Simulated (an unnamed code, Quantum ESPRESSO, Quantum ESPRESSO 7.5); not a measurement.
# Work function of Pt(111), 5 layers

Aim: the work function of each face of Pt(111), 5 layers, and how it moves with functional, pseudopotentials and boundary condition.

Method: plane-wave DFT, PBE, GBRV ultrasoft pseudopotentials (geometry and cross-check by the unnamed code with PAW datasets; geometry under PBE), in Quantum ESPRESSO 7.5.

Experimental background.

For Pt (clean (111) face), “Anisotropic work function of elemental crystals” (2019, arxiv:1902.07811) quotes earlier work: work function (clean (111) face) 5.91 eV.

Most raw output is cut from this account.

**1. Set-up**

The cell holds 5 atoms: 5 Pt. Cell: a = 2.772 Å, b = 2.772 Å, c = 25.053 Å, α = 90.0°, β = 90.0°, γ = 60.0°. It derives from Pt. Vacuum lies along c.

**2. Geometry from the unnamed code**

The geometry comes first, from a plane-wave PAW code, so that the later runs on this slab share one structure.

Input file input.yaml:

```yaml
crystal:
  lattice:
    - [2.7718585823, 0.0, 0.0]
    - [1.3859292911, 2.4004999479, 0.0]
    - [0.0, 0.0, 25.0528522209]
  atoms:
    - { symbol: Pt, position: [0.6666666667, 0.6666666667, 0.3193249188] }
    - { symbol: Pt, position: [0.0, 0.0, 0.4096624594] }
    - { symbol: Pt, position: [0.3333333333, 0.3333333333, 0.5] }
    - { symbol: Pt, position: [0.6666666667, 0.6666666667, 0.5903375406] }
    - { symbol: Pt, position: [0.0, 0.0, 0.6806750812] }
kpoints:
  mp_grid: { grid: [12, 12, 1] }
hamiltonian:
  xc: pbe
scf:
  occupations: { method: fermi_dirac, width: 0.1 }
  convergence: { dr2_threshold: 1.0e-08 }
efield:
  axis: 3
  dipole_correction: true
  ramp_position: 0.97
  ramp_width: 0.04
relax:
  f_tol: 0.01
  constraints: [{ sites: [2] }]
output:
  write_potential: true
  write_density: true
  volumetric_format: npy
```

Command:

```console
$ dft run input.yaml --threads 4 --pin off --max-ram 8192MiB --backend cpu --events-out ev --progress --plain --runs-dir out
```

Elapsed: 13 s, on 4 threads of Intel Xeon Platinum 8488C (Sapphire Rapids), shared host; peak memory 0.62 GiB.

Relaxation path:

| step | energy less that of the first step (eV) | largest force component (eV/Å) |
| --- | --- | --- |
| 1 | 0.0000 | 0.5461 |
| 2 | -0.0392 | 0.2982 |
| 3 | -0.0567 | 0.0563 |
| 4 | -0.0572 | 0.0016 |

The atoms that moved most (Å):

| atom | dx | dy | dz | length |
| --- | --- | --- | --- | --- |
| Pt5 | 0.000 | 0.000 | 0.131 | 0.131 |
| Pt1 | 0.000 | 0.000 | -0.131 | 0.131 |
| Pt4 | 0.000 | 0.000 | 0.050 | 0.050 |
| Pt2 | 0.000 | 0.000 | -0.050 | 0.050 |

The relaxed structure:

```xyz
5
Lattice="2.7719 0.0000 0.0000 1.3859 2.4005 0.0000 0.0000 0.0000 25.0529" Properties=species:S:1:pos:R:3
Pt    2.7719    1.6003    7.8689
Pt    0.0000    0.0000   10.2130
Pt    1.3859    0.8002   12.5264
Pt    2.7719    1.6003   14.8398
Pt    0.0000    0.0000   17.1839
```

The relaxation lowers the energy by 11 meV an atom. Held were the atoms numbered 3; the forces quoted are those on the free ones.

Numbers from this step:

| Property | Result |
| --- | --- |
| free energy | -62614.0413 eV |
| energy at zero smearing | -62613.8934 eV |
| smearing term TS | 0.2958 eV |
| Fermi energy | 7.384 eV |
| symmetry operations | 6 |
| work function of the upper face | 5.729 eV |
| work function of the lower face | 5.729 eV |
| dipole along the normal | -1.19e-5 e·Å |

**3. Ground state**

One self-consistent run gives the Fermi level and the density from which pp.x builds the potential.

Level of this step: plane-wave DFT, PBE, GBRV ultrasoft pseudopotentials (Quantum ESPRESSO 7.5).

Input file scf.in:

```
&control
  prefix = 'scf'
  outdir = './out'
  pseudo_dir = './pseudo'
  calculation = 'scf'
  tprnfor = .true.
/
&system
  ibrav = 0
  nat = 5
  ntyp = 1
  ecutwfc = 40
  ecutrho = 200
  occupations = 'smearing'
  smearing = 'mv'
  degauss = 0.02
/
&electrons
  conv_thr = 1e-07
  mixing_beta = 0.4
  electron_maxstep = 120
  mixing_mode = 'local-TF'
/
ATOMIC_SPECIES
  Pt  195.0840  pt_pbe_v1.4.uspp.F.UPF
CELL_PARAMETERS angstrom
  2.77185858225975 0.00000000002887 0.00000000000000
  1.38592929110487 2.40049994794929 0.00000000000000
  0.00000000000000 0.00000000000000 25.05285222090000
ATOMIC_POSITIONS crystal
  Pt  0.666666666667 0.666666666667 0.314092404778
  Pt  0.000000000000 -0.000000000000 0.407658764096
  Pt  0.333333333333 0.333333333333 0.500000000000
  Pt  0.666666666667 0.666666666667 0.592341264546
  Pt  -0.000000000000 0.000000000000 0.685907670276
K_POINTS automatic
  12 12 1 0 0 0
```

Command:

```console
$ OMP_NUM_THREADS=1 mpirun -n 4 pw.x -nk 4 -in scf.in > scf.out
```

Read from the output:

| Property | Result |
| --- | --- |
| free energy | -14332.0443 eV |
| Fermi energy | 7.003 eV |

The run needed 15 iterations to bring the estimated error under 1e-07 Ry; the largest force on any atom, held or free, is 0.05 eV/Å.

**4. Potential by pp.x**

The vacuum level is read from the electrostatic potential (plot_num = 11), averaged over planes.

Input file pot.in:

```
&inputpp
  prefix = 'scf'
  outdir = './out'
  filplot = 'pot.dat'
  plot_num = 11
/
```

Command:

```console
$ OMP_NUM_THREADS=1 mpirun -n 4 pp.x -in pot.in > pot.out
```

Numbers from this step:

```
work function of the upper face                                       : 5.738 eV
slope of the potential above                                          : 1.63e-4 eV/Å
upper vacuum line continued to the top atoms, over the Fermi level    : 5.738 eV
work function of the lower face                                       : 5.738 eV
slope of the potential below                                          : -1.59e-4 eV/Å
lower vacuum line continued to the bottom atoms, over the Fermi level : 5.737 eV
```

The potential energy, planar mean oscillates, so the rows of the table below give means over windows of 2.32 Å about each position, cut where the curve ends. Its maxima inside the range that stand out by 2 % of the span (Å: eV): 9.0: 0.489, 11.4: -0.0286, 13.7: -0.0282, 16.0: 0.490. Its minima: 7.9: -25.0, 10.2: -25.3, 12.5: -25.4, 14.8: -25.3, 17.2: -25.0.

Electrostatic potential energy of an electron; zero at the Fermi level. Potential energy, planar mean against z; means over each step:

| z (Å) | potential energy, planar mean (eV) |
| --- | --- |
| 1.16 | 5.74 |
| 3.48 | 5.74 |
| 5.80 | 4.84 |
| 8.12 | -11.4 |
| 10.44 | -11.9 |
| 12.76 | -12.0 |
| 15.08 | -11.8 |
| 17.40 | -10.9 |
| 19.72 | 5.50 |
| 22.04 | 5.74 |
| 24.36 | 5.74 |

Electrostatic potential energy in the ca plane at fractional y = 0.000, with atoms of Pt within 0.2 Å of it. With pseudopotentials it is smooth inside the atoms' cores, unlike the true potential.

Ten even steps from '0' (-85 eV) to '9' (6 eV), each cell a mean:
```
99999999851004899999999999997200279999999999
99998899974247999889999889998633689999999999
99987789998789998778998878999878899999999999
99986689999999998668998767899999999999999999
99987689998889998768998767899988999999999999
99998889986568998888999888998755799999999999
99999999962015899999999999997300389999999999
99999999840003899999999999997100179999999999
```
Columns run along c (16.0 Å, from fractional 0.25 to 0.89 of the cell; values clipped at the 3rd and 97th percentile), rows up along a (2.8 Å). Atoms in or near the plane, at fractional coordinates: Pt at (0.41, 0.00), Pt at (0.69, 0.00).

The vacuum is flat to 0.2 meV/Å, so its level is well defined. Inside the slab the curve depends on the local part of the pseudopotentials; only the vacuum level has a meaning of its own.

**5. Planar and running averages**

average.x takes the planar mean and smooths it over a window of one repeat.

Input file avg.in:

```
1
pot.dat
1.0
443
3
4.2768528360
```

Command:

```console
$ OMP_NUM_THREADS=1 average.x < avg.in > avg.out
```

Read from the output:

- average.x's running mean inside the slab, on the run's own zero: -4.967 eV
- mean potential by an exact Fourier window inside the slab, on the run's own zero: -4.959 eV

Electrostatic potential energy of an electron; zero at the Fermi level; window 2.2632 Å. Table of potential energy by z:

| z (Å) | planar mean (eV) | running mean (eV) |
| --- | --- | --- |
| 0.0 | 5.74 | 5.74 |
| 0.5 | 5.74 | 5.74 |
| 1.0 | 5.74 | 5.74 |
| 1.5 | 5.74 | 5.74 |
| 2.0 | 5.74 | 5.74 |
| 2.5 | 5.74 | 5.74 |
| 3.0 | 5.74 | 5.74 |
| 3.5 | 5.74 | 5.74 |
| 4.0 | 5.74 | 5.73 |
| 4.5 | 5.73 | 5.72 |
| 5.0 | 5.72 | 5.65 |
| 5.5 | 5.65 | 5.38 |
| 6.0 | 5.36 | 4.23 |
| 6.5 | 4.15 | -0.105 |
| 7.0 | -0.930 | -6.66 |
| 7.5 | -18.7 | -10.7 |
| 8.0 | -24.3 | -11.6 |
| 8.5 | -8.71 | -11.4 |
| 9.0 | 0.419 | -11.0 |
| 9.5 | -6.15 | -11.4 |
| 10.0 | -23.3 | -12.1 |
| 10.5 | -21.7 | -12.2 |
| 11.0 | -4.06 | -11.8 |
| 11.5 | -0.427 | -11.7 |
| 12.0 | -13.4 | -12.1 |
| 12.5 | -25.2 | -12.3 |
| 13.0 | -15.5 | -12.1 |
| 13.5 | -0.839 | -11.7 |
| 14.0 | -2.81 | -11.8 |
| 14.5 | -20.2 | -12.1 |
| 15.0 | -24.2 | -12.1 |
| 15.5 | -8.01 | -11.5 |
| 16.0 | 0.420 | -11.0 |
| 16.5 | -6.75 | -11.3 |
| 17.0 | -23.5 | -11.6 |
| 17.5 | -20.4 | -10.9 |
| 18.0 | -2.18 | -7.28 |
| 18.5 | 3.89 | -0.773 |
| 19.0 | 5.30 | 3.98 |
| 19.5 | 5.63 | 5.32 |
| 20.0 | 5.71 | 5.64 |
| 20.5 | 5.73 | 5.71 |
| 21.0 | 5.74 | 5.73 |
| 21.5 | 5.74 | 5.74 |
| 22.0 | 5.74 | 5.74 |
| 22.5 | 5.74 | 5.74 |
| 23.0 | 5.74 | 5.74 |
| 23.5 | 5.74 | 5.74 |
| 24.0 | 5.74 | 5.74 |
| 24.5 | 5.74 | 5.74 |

Where the running mean is not flat inside, average.x's window, rounded to the grid, doesn't match the spacings there.

**6. Valence density**

The density shows how far the electrons spill into the vacuum.

Input file rho.in:

```
&inputpp
  prefix = 'scf'
  outdir = './out'
  filplot = 'rho.dat'
  plot_num = 0
/
```

Command:

```console
$ OMP_NUM_THREADS=1 mpirun -n 4 pp.x -in rho.in > rho.out
```

Read from the output:

| Property | Result |
| --- | --- |
| electrons by integration | 80.00 e |

The valence density, planar mean oscillates, so the rows of the table below give means over windows of 1 Å about each position, cut where the curve ends. Its maxima inside the range that stand out by 2 % of the span (Å: e/Å³): 7.7: 1.80, 8.1: 1.80, 10.0: 1.82, 10.4: 1.82, 12.3: 1.82, 12.8: 1.82, 14.6: 1.82, 15.1: 1.82, 16.9: 1.80, 17.4: 1.80. Its minima: 7.9: 1.67, 9.0: 0.286, 10.2: 1.68, 11.4: 0.299, 12.5: 1.69, 13.7: 0.299, 14.8: 1.68, 16.0: 0.286, 17.2: 1.67.

Mean over planes. The valence density, planar mean by z; means over each step:

| z (Å) | valence density, planar mean (e/Å³) |
| --- | --- |
| 4 | 8.1e-5 |
| 5 | 0.00137 |
| 6 | 0.0241 |
| 7 | 0.543 |
| 8 | 1.59 |
| 9 | 0.424 |
| 10 | 1.52 |
| 11 | 0.742 |
| 12 | 1.12 |
| 13 | 1.19 |
| 14 | 0.667 |
| 15 | 1.58 |
| 16 | 0.422 |
| 17 | 1.55 |
| 18 | 0.623 |
| 19 | 0.0285 |
| 20 | 0.00158 |
| 21 | 9.4e-5 |

Valence density in the ca plane at fractional y = 0.000, with atoms of Pt within 0.2 Å of it. It is the smooth field of the valence electrons, not physical close to the nuclei.

Ten steps, logarithmic in the rise over the least value, from '0' (-4.35 × 1e0 e/Å³) to '9' (6.39 × 1e0 e/Å³), each cell a mean:
```
88888888889999888888888888888999988888888888
88888888889998888888888888888899888888888888
88888888888888888888888888888888888888888888
88888888888888888888888888888888888888888888
88888888888888888888888888888888888888888888
88888888888988888888888888888898888888888888
88888888889998888888888888888999988888888888
88888888899099888888888888888978988888888888
```
Columns run along c (16.0 Å, from fractional 0.25 to 0.89 of the cell), rows up along a (2.8 Å). Atoms in or near the plane, at fractional coordinates: Pt at (0.41, 0.00), Pt at (0.69, 0.00).

The density integrates to 80.000 electrons, as the 80 of the input ask.

**7. Projections on atomic orbitals**

Projections on atomic orbitals tell which layers and orbitals hold the states near the zero of energy.

Input file pdos.in:

```
&projwfc
  prefix = 'scf'
  outdir = './out'
  filpdos = 'pdos'
  Emin = -0.997
  Emax = 11.003
  DeltaE = 0.1
  ngauss = 0
  degauss = 0.01
/
```

Command:

```console
$ OMP_NUM_THREADS=1 mpirun -n 4 projwfc.x -in pdos.in > pdos.out
```

This step gave:

| Item | Value |
| --- | --- |
| spilling of the projection | 7.00e-4 |

Projected DOS an atom over height of the atomic layer and energy from the Fermi level. Columns are the atomic layers from the bottom up.

Values in states/eV, 22 rows by 5 columns, each cell a mean:
```
0.36 0.19 0.22 0.19 0.36
0.60 0.30 0.30 0.30 0.60
0.62 0.60 0.62 0.60 0.62
1.66 1.96 1.94 1.96 1.66
2.15 1.44 1.17 1.44 2.15
1.88 1.41 1.24 1.41 1.88
1.79 1.31 0.92 1.31 1.79
2.04 1.08 1.73 1.08 2.04
1.63 1.34 1.21 1.34 1.63
1.81 1.21 0.97 1.21 1.81
2.45 1.75 2.13 1.75 2.45
1.56 1.95 1.87 1.95 1.56
1.22 1.62 1.65 1.62 1.22
1.33 1.54 1.79 1.54 1.33
0.74 1.13 0.85 1.13 0.74
0.99 1.46 1.16 1.46 0.99
1.12 1.53 1.42 1.53 1.12
0.51 1.36 1.50 1.36 0.51
0.30 0.83 1.09 0.83 0.30
0.20 0.43 0.56 0.43 0.20
0.08 0.16 0.19 0.16 0.08
0.08 0.17 0.19 0.17 0.08
```
Columns: height of the atomic layer (Å) from 7.87 to 17.2; rows upwards: energy from the Fermi level (eV) from -8.00 to 1.50.

The atomic orbitals miss 0.1 % of the occupied states; for empty states the projections can miss much more.

**8. Self-consistent run: open boundaries by the effective screening medium**

Open boundaries by another road: assume_isolated = 'esm' with bc1, the slab centred on z = 0.

esm.in, as its differences from the input of step 3:

```diff
@@ -1,3 +1,3 @@
 &control
-  prefix = 'scf'
+  prefix = 'esm'
   outdir = './out'
@@ -16,2 +16,4 @@
   degauss = 0.02
+  assume_isolated = 'esm'
+  esm_bc = 'bc1'
 /
@@ -30,7 +32,7 @@
 ATOMIC_POSITIONS crystal
-  Pt  0.666666666667 0.666666666667 0.314092404778
-  Pt  0.000000000000 -0.000000000000 0.407658764096
-  Pt  0.333333333333 0.333333333333 0.500000000000
-  Pt  0.666666666667 0.666666666667 0.592341264546
-  Pt  -0.000000000000 0.000000000000 0.685907670276
+  Pt  0.666666666667 0.666666666667 -0.185907632749
+  Pt  0.000000000000 -0.000000000000 -0.092341273431
+  Pt  0.333333333333 0.333333333333 -0.000000037527
+  Pt  0.666666666667 0.666666666667 0.092341227019
+  Pt  -0.000000000000 0.000000000000 0.185907632749
 K_POINTS automatic
```

Command:

```console
$ OMP_NUM_THREADS=1 mpirun -n 4 pw.x -nk 4 -in esm.in > esm.out
```

This step gave:

| Item | Value |
| --- | --- |
| free energy | -14332.0442 eV |
| Fermi energy | -5.738 eV |
| vacuum line at the lower end of the cell, over the Fermi level | 5.737 eV |
| vacuum line at the upper end of the cell, over the Fermi level | 5.738 eV |

Electrostatic potential energy of an electron; zero at the Fermi level. Potential energy, planar mean against z:

| z (Å) | potential energy, planar mean (eV) |
| --- | --- |
| -12.5 | 5.74 |
| -12.0 | 5.74 |
| -11.5 | 5.74 |
| -11.0 | 5.74 |
| -10.5 | 5.74 |
| -10.0 | 5.74 |
| -9.5 | 5.74 |
| -9.0 | 5.74 |
| -8.5 | 5.74 |
| -8.0 | 5.73 |
| -7.5 | 5.71 |
| -7.0 | 5.64 |
| -6.5 | 5.32 |
| -6.0 | 4.01 |
| -5.5 | -1.65 |
| -5.0 | -19.6 |
| -4.5 | -23.9 |
| -4.0 | -7.85 |
| -3.5 | 0.458 |
| -3.0 | -7.24 |
| -2.5 | -23.7 |
| -2.0 | -20.9 |
| -1.5 | -3.37 |
| -1.0 | -0.678 |
| -0.5 | -14.4 |
| 0.0 | -25.4 |
| 0.5 | -14.4 |
| 1.0 | -0.678 |
| 1.5 | -3.37 |
| 2.0 | -20.9 |
| 2.5 | -23.7 |
| 3.0 | -7.24 |
| 3.5 | 0.459 |
| 4.0 | -7.84 |
| 4.5 | -23.9 |
| 5.0 | -19.6 |
| 5.5 | -1.65 |
| 6.0 | 4.01 |
| 6.5 | 5.33 |
| 7.0 | 5.64 |
| 7.5 | 5.71 |
| 8.0 | 5.73 |
| 8.5 | 5.74 |
| 9.0 | 5.74 |
| 9.5 | 5.74 |
| 10.0 | 5.74 |
| 10.5 | 5.74 |
| 11.0 | 5.74 |
| 11.5 | 5.74 |
| 12.0 | 5.74 |

The vacuum levels are read from the outermost 0.7 Å of the cell on either side.

The run needed 22 iterations to bring the estimated error under 1e-07 Ry; the largest force on any atom, held or free, is 0.04 eV/Å.

The upper level is 5.738 eV against 5.738 eV from the periodic run.

**9. Self-consistent run: RPBE, GBRV ultrasoft**

Next, another level on the same atoms.

Level of this step: plane-wave DFT, RPBE, GBRV ultrasoft pseudopotentials made under PBE (Quantum ESPRESSO 7.5). input_dft overrides the functional of the files.

Input file gbrv-rpbe.in:

```
&control
  prefix = 'gbrv-rpbe'
  outdir = './out'
  pseudo_dir = './pseudo'
  calculation = 'scf'
  tprnfor = .true.
/
&system
  ibrav = 0
  nat = 5
  ntyp = 1
  ecutwfc = 40
  ecutrho = 200
  input_dft = 'rpbe'
  occupations = 'smearing'
  smearing = 'mv'
  degauss = 0.02
/
&electrons
  conv_thr = 1e-07
  mixing_beta = 0.4
  electron_maxstep = 120
  mixing_mode = 'local-TF'
/
ATOMIC_SPECIES
  Pt  195.0840  pt_pbe_v1.4.uspp.F.UPF
CELL_PARAMETERS angstrom
  2.77185858225975 0.00000000002887 0.00000000000000
  1.38592929110487 2.40049994794929 0.00000000000000
  0.00000000000000 0.00000000000000 25.05285222090000
ATOMIC_POSITIONS crystal
  Pt  0.666666666667 0.666666666667 0.314092404778
  Pt  0.000000000000 -0.000000000000 0.407658764096
  Pt  0.333333333333 0.333333333333 0.500000000000
  Pt  0.666666666667 0.666666666667 0.592341264546
  Pt  -0.000000000000 0.000000000000 0.685907670276
K_POINTS automatic
  12 12 1 0 0 0
```

Command:

```console
$ OMP_NUM_THREADS=1 mpirun -n 4 pw.x -nk 4 -in gbrv-rpbe.in > gbrv-rpbe.out
```

Numbers from this step:

```
free energy  : -14335.8977 eV
Fermi energy : 7.128 eV
```

**10. Electrostatic potential**

Input file gbrv-rpbe.pot.in:

```
&inputpp
  prefix = 'gbrv-rpbe'
  outdir = './out'
  filplot = 'gbrv-rpbe.pot.dat'
  plot_num = 11
/
```

Command:

```console
$ OMP_NUM_THREADS=1 mpirun -n 4 pp.x -in gbrv-rpbe.pot.in > gbrv-rpbe.pot.out
```

Read from the output:

- work function of the upper face: 5.571 eV
- slope of the potential above: 1.81e-4 eV/Å
- upper vacuum line continued to the top atoms, over the Fermi level: 5.570 eV
- work function of the lower face: 5.570 eV
- slope of the potential below: -1.71e-4 eV/Å
- lower vacuum line continued to the bottom atoms, over the Fermi level: 5.569 eV

The upper face goes from 5.738 eV (PBE, GBRV) to 5.571 eV, a change of -0.168 eV.

**11. SCF with pw.x: Wu-Cohen, GBRV ultrasoft**

Level of this step: plane-wave DFT, Wu-Cohen, GBRV ultrasoft pseudopotentials made under PBE (Quantum ESPRESSO 7.5). input_dft overrides the functional of the files.

gbrv-wc.in, as its differences from the input of step 9:

```diff
@@ -1,3 +1,3 @@
 &control
-  prefix = 'gbrv-rpbe'
+  prefix = 'gbrv-wc'
   outdir = './out'
@@ -13,3 +13,3 @@
   ecutrho = 200
-  input_dft = 'rpbe'
+  input_dft = 'wc'
   occupations = 'smearing'
```

Command:

```console
$ OMP_NUM_THREADS=1 mpirun -n 4 pw.x -nk 4 -in gbrv-wc.in > gbrv-wc.out
```

Numbers from this step:

```
free energy  : -14323.0712 eV
Fermi energy : 6.870 eV
```

**12. Potential by pp.x**

Input file gbrv-wc.pot.in:

```
&inputpp
  prefix = 'gbrv-wc'
  outdir = './out'
  filplot = 'gbrv-wc.pot.dat'
  plot_num = 11
/
```

Command:

```console
$ OMP_NUM_THREADS=1 mpirun -n 4 pp.x -in gbrv-wc.pot.in > gbrv-wc.pot.out
```

Numbers from this step:

- work function of the upper face: 5.864 eV
- slope of the potential above: 1.42e-4 eV/Å
- upper vacuum line continued to the top atoms, over the Fermi level: 5.864 eV
- work function of the lower face: 5.864 eV
- slope of the potential below: -1.45e-4 eV/Å
- lower vacuum line continued to the bottom atoms, over the Fermi level: 5.863 eV

The upper face goes from 5.738 eV (PBE, GBRV) to 5.864 eV, a change of +0.126 eV.

**13. Ground state: PBE, SSSP efficiency**

Level of this step: plane-wave DFT, PBE, SSSP efficiency pseudopotentials (Quantum ESPRESSO 7.5).

sssp-pbe.in, as its differences from the input of step 11:

```diff
@@ -1,3 +1,3 @@
 &control
-  prefix = 'gbrv-wc'
+  prefix = 'sssp-pbe'
   outdir = './out'
@@ -11,5 +11,4 @@
   ntyp = 1
-  ecutwfc = 40
-  ecutrho = 200
-  input_dft = 'wc'
+  ecutwfc = 45
+  ecutrho = 360
   occupations = 'smearing'
```

Command:

```console
$ OMP_NUM_THREADS=1 mpirun -n 4 pw.x -nk 4 -in sssp-pbe.in > sssp-pbe.out
```

This step gave:

```
free energy  : -14332.1188 eV
Fermi energy : 7.002 eV
```

(Part 1 of 2 ends here.)

[Logs are printed without paths, hosts, clocks, repeated set-up lines and the standing remarks that a program may print on its own settings, such as how far it seeks lower states.]

[Hosts, paths, dates, database ids (printed as entryN), source tags and the programs' standing remarks are cut or masked in the printed files.]

[Maps of the electrostatic potential energy from the unnamed code leave out the sawtooth potential of an applied field or a dipole correction, so their vacuum need not be flat; planar profiles and work functions include it.]
